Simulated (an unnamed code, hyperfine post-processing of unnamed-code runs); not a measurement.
# Li2MgMn3O8: working out a paramagnetic 7Li shift

A spin-polarised calculation (DFT, PBEsol+U, plane-wave PAW, default files (PAW set soft_2), collinear spin, scalar-relativistic; the unnamed code) with all Mn moments parallel (S = 1.5 each) puts a spin density ρ↑ − ρ↓ of 0.01992 e/Å³, counted along the moments, at one Li nucleus (9 Mn through links of 120° (9)). Take g = 2, spin-only moments and Θ = 0 K (a pure Curie law); γ/2π of 7Li is 16.5483 MHz/T.

**Task.** Find the contact field, the hyperfine constant and the contact shift at 320 K and 250 K, supposing that the crystal is a paramagnet with these local moments at both.

1. A spin density ρ_s carries a moment density μB ρ_s, and the contact field is B_c = (2μ₀/3) μB ρ_s. For 1 e/Å³ that is 7.769 T, so B_c = 0.1548 T.

2. With H = A S·I summed over the ions, A = γB_c/(2πS) = 16.5483 × 0.1548 / 1.5 = 1.71 MHz.

3. In a field B0 the paramagnet reaches only a fraction of saturation, M/M_sat = g μB (S + 1) B0 / [3 k_B (T − Θ)]. At 320 K this is 3.4985e-03 per tesla, or 0.822 % at 2.35 T.

4. The shift is that fraction of B_c over B0, so B0 drops out: δ = 0.1548 × 3.4985e-03 × 10⁶ = 542 ppm at 320 K.

5. At 250 K it scales by (320 − Θ)/(250 − Θ) = 1.280, to 693 ppm.

6. The sign says that the spin at the nucleus is parallel to the Mn moments, as where half-filled orbitals delocalise onto the site. Over this level and the 2 others of the session's ladder with the same moment and an open gap (any hybrids aside), the field runs from 0.106 to 0.251 T. Orbital and pseudocontact parts are not included.

The run (unnamed code, SCF and fields at the nuclei, PBEsol+U, spin-polarised, Li2MgMn3O8, 14 atoms, k-mesh 4×4×4, cutoff 420 eV) took 9.4 s on 4 threads of Arm Neoverse V1, shared host.

[Hosts, paths, dates, database ids (printed as entryN), source tags and the programs' standing remarks are cut or masked in the printed files.]
